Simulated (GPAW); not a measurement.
Consider ZnCdTeSe (R3m).

```
Te Cd Se Zn
1.0
     2.18543    1.26176    7.21256
    -2.18543    1.26176    7.21256
     0.00000   -2.52352    7.21256
Te Cd Se Zn
1 1 1 1
Direct
  0.50669 0.50669 0.50669
  0.11829 0.11829 0.11829
  0.99487 0.99487 0.99487
  0.63015 0.63015 0.63015
```

Absorber: atom 4, with 3 Se at 2.61 Å and 1 Te at 2.67 Å (tetrahedral, site symmetry 3m). Method: GPAW, LDA, excited-electron core hole (neutral cell), 12-atom cell with 7.6 Å between holes, 3×3×3 k points, dipole transitions, Gaussian full width 1.67 eV up to 4 eV, rising linearly to 3.5 eV at 25 eV.

**Question.** What does the Zn K edge look like?

Main maxima up to 30 eV above the zero (height): 3.8 eV (2.07), 9.6 eV (1.14), 16.0 eV (0.83), 22.6 eV (0.84) and 27.8 eV (0.94). A K edge sees empty p states on the absorber. The total-energy difference is 9672.51 eV. One term is added: -30.82 eV, since the hole is spin-paired here and a spin-polarised one costs that much less in the free atom (computed apart). The photon energy is then 9641.69 eV. The tabulated edge of the element is 9659 eV. The functional leaves an error in such absolute values: in the free atom LDA prices this hole 19.1 eV below PBE (computed apart), and PBE is itself good to a few eV.

The Zn K spectrum (energy from the lowest empty level; intensity scaled to a mean of 1 over the first 20 eV; polarised curves are means over the symmetry-equivalent atoms):

```
E (eV)  isotropic  ε ⊥ c  ε ∥ c
  -2.0       0.00   0.00   0.00
  -1.0       0.02   0.02   0.02
   0.0       0.20   0.22   0.17
   1.0       0.70   0.65   0.80
   2.0       1.21   1.06   1.49
   3.0       1.82   1.90   1.66
   4.0       2.03   2.15   1.79
   5.0       1.42   1.42   1.41
   6.0       1.11   1.10   1.12
   7.0       0.97   0.99   0.93
   8.0       0.92   0.95   0.86
   9.0       1.08   1.17   0.88
  10.0       1.12   1.20   0.96
  11.0       0.90   0.87   0.96
  12.0       0.71   0.61   0.91
  13.0       0.71   0.60   0.91
  14.0       0.76   0.69   0.89
  15.0       0.81   0.80   0.83
  16.0       0.83   0.86   0.77
  17.0       0.81   0.85   0.71
  18.0       0.77   0.83   0.66
  19.0       0.74   0.80   0.64
  20.0       0.74   0.78   0.66
  21.0       0.79   0.82   0.72
  22.0       0.84   0.87   0.78
  23.0       0.84   0.85   0.81
  24.0       0.81   0.80   0.81
  25.0       0.79   0.76   0.84
  26.0       0.83   0.78   0.93
  27.0       0.91   0.85   1.03
  28.0       0.94   0.90   1.03
  29.0       0.88   0.85   0.95
  30.0       0.78   0.74   0.86
  31.0       0.72   0.68   0.82
  32.0       0.74   0.70   0.83
```

The script folds with a Gaussian, whereas the core hole's own line is a Lorentzian, so the onset is too steep and the first peak too high. The unit cell's mesh shows no gap over 0.35 eV. That is right for a metallic compound; for a small-gap or correlated insulator it would be the fault of the functional or of the assumed magnetic order, and the hole would be screened too well. The mesh is coarse (0.33 Å⁻¹ between points), so small maxima may be mesh ripples. The structure is a computed Materials Project entry and may be a hypothetical form.

Wall times of the underlying runs (GPAW, LDA, ZnCdTeSe, cutoff 430 eV), all on 4 MPI ranks of Intel Xeon Platinum 8259CL at 2.50GHz (Skylake/Cascade Lake), shared host:

| run | atoms | k-mesh | spectrum's k-mesh | empty bands | core hole | wall time |
| --- | --- | --- | --- | --- | --- | --- |
| SCF | 4 | 7×7×7 | – | – | – | 1.9 min |
| core-level spectrum | 12 | 3×3×3 | 3×3×3 | 215 | XCH | 5.8 min |

[Banner, clock and machine lines of the logs are left out without a mark of their own.]

[Logs are printed without paths, hosts, clocks, repeated set-up lines and the standing remarks that a program may print on its own settings, such as how far it seeks lower states.]

[Hosts, paths, dates, database ids (printed as entryN), source tags and the programs' standing remarks are cut or masked in the printed files.]

[Lists of maxima count a maximum above −3 eV only where it reaches 4 % of the highest in the window and stands out from its surroundings by 2 % of it (1.5 % where it reaches 55 %); shoulders and weaker maxima are passed over, and of the rest the first, up to two pre-edge ones and the few strongest are named.]
